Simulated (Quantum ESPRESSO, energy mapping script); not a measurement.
## NaFeO2: J from the energies of magnetic orders (strain in the xy plane -1 %)

How strongly do the moments of NaFeO2 couple under PBE+U (4.5 eV), QE, GBRV? The plan is to run several orders and fit a Heisenberg model.

Method: PBE with U = 4.5 eV on Fe d, ortho-atomic projectors; plane waves, U on orthogonalised atomic orbitals unless named otherwise, collinear spin, no spin–orbit coupling, in Quantum ESPRESSO 7.5.

Most raw output is cut from this account.

The database entry behind the starting cell differs from later determinations by our own check (an axis about 1.0 % short against later determinations), so it need not match the best structure at ambient conditions.

**1. Set-up**

It takes space group R-3m (No. 166, trigonal). The conventional cell has a = 2.989 Å, b = 2.989 Å, c = 15.934 Å, α = 90.00°, β = 90.00°, γ = 120.00°. Nearest to Na lie 6 O at 2.47 Å. Nearest to Fe lie 6 O at 1.94 Å. O has 3 Fe at 1.94 Å and 3 Na at 2.47 Å nearest. Farther neighbours and most contacts between anions are not listed.

This cell differs from the given one by: strain in the xy plane -1 %. Atoms follow the cell and are not relaxed.

A Hubbard U penalises fractional filling of the shell. It raises the cost of virtual hops to the neighbours, so couplings that rest on such hops usually weaken. These runs use Quantum ESPRESSO.

**2. Run 1 (parallel; cell A, 8 atoms)**

The parallel order is the zero of energy for this cell and mesh.

The potential files are GBRV's for PBE; pw.x takes the functional from them. The tables below number the atoms in the order of the source structure, while pw.in lists the atoms with a U first.

File pw.in:

```
&control
  calculation = 'scf'
  prefix = 'pw'
  outdir = './tmp/'
  pseudo_dir = './pseudo/'
  verbosity = 'low'
/
&system
  ibrav = 0
  nat = 8
  ntyp = 3
  ecutwfc = 45
  ecutrho = 360
  nbnd = 55
  occupations = 'smearing'
  smearing = 'fd'
  degauss = 0.00367493
  nspin = 2
  starting_magnetization(1) = 0.2500
/
&electrons
  conv_thr = 2.0e-08
  electron_maxstep = 120
  mixing_beta = 0.3
  mixing_mode = 'plain'
/
ATOMIC_SPECIES
  Fe 55.8450 Fe.upf
  Na 22.9898 Na.upf
  O 15.9990 O.upf
CELL_PARAMETERS angstrom
  -1.49427518 2.58816054 0.00000000
  -4.48282555 -2.58816054 0.00000000
  1.49427518 0.86272018 5.31135646
ATOMIC_POSITIONS crystal
  Fe 0.50000000 0.00000000 0.50000000
  Fe 0.00000000 0.50000000 0.50000000
  Na 0.50000000 0.50000000 0.00000000
  Na 0.00000000 0.00000000 0.00000000
  O 0.50000000 0.27800000 0.33400000
  O 0.00000000 0.77800000 0.33400000
  O 0.50000000 0.72200000 0.66600000
  O 0.00000000 0.22200000 0.66600000
K_POINTS automatic
  7 4 4 0 0 0
HUBBARD {ortho-atomic}
U Fe-3d 4.5
```

Started as:

```bash
$ OMP_NUM_THREADS=1 mpirun -n 8 pw.x -nk 8 -in pw.in > pw.out
```

Wall time 34 s (8 MPI ranks of Intel Xeon Platinum 8559C (Emerald Rapids), shared host); peak memory 1.2 GiB; 4.5 min of CPU time.

Spin moment in the sphere by atom:

```tsv
atom	spin moment in the sphere (μB)
Na1	0.01
Na2	0.01
Fe3	3.92
Fe4	3.92
O5	0.29
O6	0.29
O7	0.29
O8	0.29
```

The run ends ferromagnetic.

**3. Run 2 (compensated +−; cell A, 8 atoms)**

This order reverses 4 of the 6 neighbours at 2.99 Å and 4 of the 6 neighbours at 5.58 Å, counted for an average magnetic atom.

pw.in, as its differences from that of step 2:

```diff
@@ -10,6 +10,6 @@
   nat = 8
-  ntyp = 3
+  ntyp = 4
   ecutwfc = 45
   ecutrho = 360
-  nbnd = 55
+  nbnd = 50
   occupations = 'smearing'
@@ -19,2 +19,3 @@
   starting_magnetization(1) = 0.2500
+  starting_magnetization(2) = -0.2500
 /
@@ -27,3 +28,4 @@
 ATOMIC_SPECIES
-  Fe 55.8450 Fe.upf
+  Fe1 55.8450 Fe.upf
+  Fe2 55.8450 Fe.upf
   Na 22.9898 Na.upf
@@ -35,4 +37,4 @@
 ATOMIC_POSITIONS crystal
-  Fe 0.50000000 0.00000000 0.50000000
-  Fe 0.00000000 0.50000000 0.50000000
+  Fe1 0.50000000 0.00000000 0.50000000
+  Fe2 0.00000000 0.50000000 0.50000000
   Na 0.50000000 0.50000000 0.00000000
@@ -46,2 +48,3 @@
 HUBBARD {ortho-atomic}
-U Fe-3d 4.5
+U Fe1-3d 4.5
+U Fe2-3d 4.5
```

The job ended after 35 s (8 MPI ranks; peak memory 1.2 GiB; 4.7 min of CPU time).

Spin moment in the sphere by atom:

```tsv
atom	spin moment in the sphere (μB)
Na1	0.01
Na2	-0.01
Fe3	3.87
Fe4	-3.87
O5	-0.08
O6	0.08
O7	-0.08
O8	0.08
```

The run ends antiferromagnetic, 96.64 meV a magnetic atom below the parallel order of its cell.

**4. Parallel start in cell B (8 atoms)**

The parallel order again, as the reference for this cell.

This run holds the same structure in another cell (α 108.0 → 98.9°, β 90.0 → 105.5°).

File pw.in:

```
&control
  calculation = 'scf'
  prefix = 'pw'
  outdir = './tmp/'
  pseudo_dir = './pseudo/'
  verbosity = 'low'
/
&system
  ibrav = 0
  nat = 8
  ntyp = 3
  ecutwfc = 45
  ecutrho = 360
  nbnd = 55
  occupations = 'smearing'
  smearing = 'fd'
  degauss = 0.00367493
  nspin = 2
  starting_magnetization(1) = 0.2500
/
&electrons
  conv_thr = 2.0e-08
  electron_maxstep = 120
  mixing_beta = 0.3
  mixing_mode = 'plain'
/
ATOMIC_SPECIES
  Fe 55.8450 Fe.upf
  Na 22.9898 Na.upf
  O 15.9990 O.upf
CELL_PARAMETERS angstrom
  -2.98855037 0.00000000 0.00000000
  0.00000000 5.17632108 0.00000000
  1.49427518 -0.86272018 -5.31135646
ATOMIC_POSITIONS crystal
  Fe 0.25000000 0.75000000 0.50000000
  Fe 0.75000000 0.25000000 0.50000000
  Na 0.00000000 0.00000000 0.00000000
  Na 0.50000000 0.50000000 0.00000000
  O 0.83300000 0.61100000 0.66600000
  O 0.33300000 0.11100000 0.66600000
  O 0.66700000 0.88900000 0.33400000
  O 0.16700000 0.38900000 0.33400000
K_POINTS automatic
  7 4 7 0 0 0
HUBBARD {ortho-atomic}
U Fe-3d 4.5
```

It took 48 s on 8 MPI ranks; peak memory 1.3 GiB.

The run ends ferromagnetic. For each magnetic atom its energy differs from the parallel run of the first cell by -0.01 meV, an error that one common reference would have brought in.

**5. Run 4 (compensated +−; cell B, 8 atoms)**

This order reverses 4 of the 6 neighbours at 2.99 Å and 2 of the 6 neighbours at 5.58 Å, counted for an average magnetic atom.

pw.in, as its differences from that of step 4:

```diff
@@ -10,6 +10,6 @@
   nat = 8
-  ntyp = 3
+  ntyp = 4
   ecutwfc = 45
   ecutrho = 360
-  nbnd = 55
+  nbnd = 50
   occupations = 'smearing'
@@ -19,2 +19,3 @@
   starting_magnetization(1) = 0.2500
+  starting_magnetization(2) = -0.2500
 /
@@ -27,3 +28,4 @@
 ATOMIC_SPECIES
-  Fe 55.8450 Fe.upf
+  Fe1 55.8450 Fe.upf
+  Fe2 55.8450 Fe.upf
   Na 22.9898 Na.upf
@@ -35,4 +37,4 @@
 ATOMIC_POSITIONS crystal
-  Fe 0.25000000 0.75000000 0.50000000
-  Fe 0.75000000 0.25000000 0.50000000
+  Fe1 0.25000000 0.75000000 0.50000000
+  Fe2 0.75000000 0.25000000 0.50000000
   Na 0.00000000 0.00000000 0.00000000
@@ -46,2 +48,3 @@
 HUBBARD {ortho-atomic}
-U Fe-3d 4.5
+U Fe1-3d 4.5
+U Fe2-3d 4.5
```

Elapsed: 50 s, on 8 MPI ranks; peak memory 1.3 GiB.

The run ends antiferromagnetic, 97.39 meV a magnetic atom below the parallel order of its cell.

**6. Parallel start in cell C (8 atoms)**

This run holds the same structure in another cell (b 5.176 → 2.989 Å, c 5.585 → 10.762 Å, α 98.9 → 82.0°, β 105.5 → 82.0°, γ 90.0 → 60.0°).

File pw.in:

```
&control
  calculation = 'scf'
  prefix = 'pw'
  outdir = './tmp/'
  pseudo_dir = './pseudo/'
  verbosity = 'low'
/
&system
  ibrav = 0
  nat = 8
  ntyp = 3
  ecutwfc = 45
  ecutrho = 360
  nbnd = 55
  occupations = 'smearing'
  smearing = 'fd'
  degauss = 0.00367493
  nspin = 2
  starting_magnetization(1) = 0.2500
/
&electrons
  conv_thr = 2.0e-08
  electron_maxstep = 120
  mixing_beta = 0.3
  mixing_mode = 'plain'
/
ATOMIC_SPECIES
  Fe 55.8450 Fe.upf
  Na 22.9898 Na.upf
  O 15.9990 O.upf
CELL_PARAMETERS angstrom
  1.49427518 -2.58816054 0.00000000
  2.98855037 0.00000000 0.00000000
  1.49427518 -0.86272018 10.62271293
ATOMIC_POSITIONS crystal
  Fe 0.75000000 0.75000000 0.75000000
  Fe 0.25000000 0.25000000 0.25000000
  Na 0.00000000 0.00000000 0.00000000
  Na 0.50000000 0.50000000 0.50000000
  O 0.61100000 0.61100000 0.16700000
  O 0.11100000 0.11100000 0.66700000
  O 0.88900000 0.88900000 0.33300000
  O 0.38900000 0.38900000 0.83300000
K_POINTS automatic
  8 8 8 0 0 0
HUBBARD {ortho-atomic}
U Fe-3d 4.5
```

Wall time 51 s (8 MPI ranks); peak memory 1.4 GiB; 6.8 min of CPU time.

The run ends ferromagnetic. For each magnetic atom its energy differs from the parallel run of the first cell by -0.05 meV, an error that one common reference would have brought in.

**7. Compensated +− start in cell C (8 atoms)**

This order reverses 0 of the 6 neighbours at 2.99 Å and 6 of the 6 neighbours at 5.58 Å, counted for an average magnetic atom.

pw.in, as its differences from that of step 6:

```diff
@@ -10,6 +10,6 @@
   nat = 8
-  ntyp = 3
+  ntyp = 4
   ecutwfc = 45
   ecutrho = 360
-  nbnd = 55
+  nbnd = 50
   occupations = 'smearing'
@@ -19,2 +19,3 @@
   starting_magnetization(1) = 0.2500
+  starting_magnetization(2) = -0.2500
 /
@@ -27,3 +28,4 @@
 ATOMIC_SPECIES
-  Fe 55.8450 Fe.upf
+  Fe1 55.8450 Fe.upf
+  Fe2 55.8450 Fe.upf
   Na 22.9898 Na.upf
@@ -35,4 +37,4 @@
 ATOMIC_POSITIONS crystal
-  Fe 0.75000000 0.75000000 0.75000000
-  Fe 0.25000000 0.25000000 0.25000000
+  Fe1 0.75000000 0.75000000 0.75000000
+  Fe2 0.25000000 0.25000000 0.25000000
   Na 0.00000000 0.00000000 0.00000000
@@ -46,2 +48,3 @@
 HUBBARD {ortho-atomic}
-U Fe-3d 4.5
+U Fe1-3d 4.5
+U Fe2-3d 4.5
```

Elapsed: 58 s, on 8 MPI ranks; peak memory 1.4 GiB.

The run ends antiferromagnetic, 1.52 meV a magnetic atom below the parallel order of its cell.

**8. Mapping onto a Heisenberg model**

Each energy difference is a sum of couplings weighted by the pairs that the order reverses. A few near shells are fitted to the differences by least squares. Energies are those extrapolated to zero occupation width, not the free energies F.

The orders side by side; each is measured from the parallel order in the same cell and on the same mesh:

```tsv
order	atoms	energy (meV a magnetic atom)	moments (μB)	moments kept as typed	opposed neighbours at 2.99, 5.58 Å
parallel in cell A	8	0.00	3.92	yes	0, 0
compensated +− in cell A	8	-96.64	3.87	yes	4, 4
parallel in cell B	8	0.00	3.92	yes	0, 0
compensated +− in cell B	8	-97.39	3.87	yes	4, 2
parallel in cell C	8	0.00	3.93	yes	0, 0
compensated +− in cell C	8	-1.52	3.92	yes	0, 6
```

Couplings from the energies, with E = −Σ J e·e over ordered pairs:

```tsv
pair	distance (Å)	neighbours	J (meV)
Fe–Fe	2.99	6	-12.0
Fe–Fe	5.58	6	-0.110
```

These orders cannot tell some unfitted shells from fitted ones: the value at 2.99 Å holds J(2.99) + J(5.18) + 2 J(7.91) and the value at 5.58 Å holds J(5.58) + 2 J(7.00); other unfitted shells add to the values wholly or in part. No temperature is drawn.

Adding the shell at 6.33 Å gives -12, -0.048 and -0.079 meV, an exact solve that tests nothing.

The script's first fit took in one more shell; these couplings were computed anew from the same energies.

Limits of this fit: it ranks the two lowest orders otherwise than their energies do.

**9. Beside the first set of runs**

The first set of orders, under PBE+U (4.5 eV), QE, GBRV, strain in the xy plane +0 %, took 38 min of CPU time summed over its finished orders (seed run apart), these 37 min.

```tsv
quantity	this set	first set
J at 2.99 Å (3.02 Å in the first set), meV	-12.0	-11.3
J at 5.58 Å, meV	-0.110	-0.103
```

The coupling that led in the first set goes from -11.3 to -12.0 meV.

**10. Outcome**

```json
{
  "lowest order tried": "compensated +− in cell B",
  "largest fitted value (a combination of shells), Fe–Fe at 2.99 Å": "-12.0 meV"
}
```

In words: Of the orders tried, NaFeO2 (strain in the xy plane -1 %) prefers the order “compensated +− in cell B” under PBE+U (4.5 eV), QE, GBRV, with 4 of 6 neighbours at 2.99 Å and 2 of 6 neighbours at 5.58 Å opposed. Orders that were not tried, spirals among them, may lie lower. The largest fitted value is -12 meV, at 2.99 Å. It is a combination of shells that these orders cannot split, so neither its size nor its sign can be laid on that pair alone. The orders also reverse pairs at 5.18 and 6.33 Å, which are not fitted, so the fitted values hold their part too. No fitted order reverses the pairs at 5.98 Å, so their coupling is unknown and is set to zero in the model. With 3 differences for 2 couplings the fit misses by 0.60 meV at most, a small part of the spread. Taking in the shell at 6.33 Å as well gives -12, -0.048 and -0.079 meV. The shorter fit, which has an equation to spare, is the one used. In the fitted orders moments change by up to 1.4 % against the parallel run of the same cell, so their size stays put. With a near shell that the orders cannot separate, no temperature is given.

[Logs and program files are shortened in this print: banners, set-up blocks, solver, clock and traceback lines can be left out without a mark of their own.]

[Logs are printed without paths, hosts, clocks, repeated set-up lines and the standing remarks that a program may print on its own settings, such as how far it seeks lower states.]

[Hosts, paths, dates, database ids (printed as entryN), source tags and the programs' standing remarks are cut or masked in the printed files.]

[Where a cell is said to come from a database of computed structures, the database is the Materials Project.]
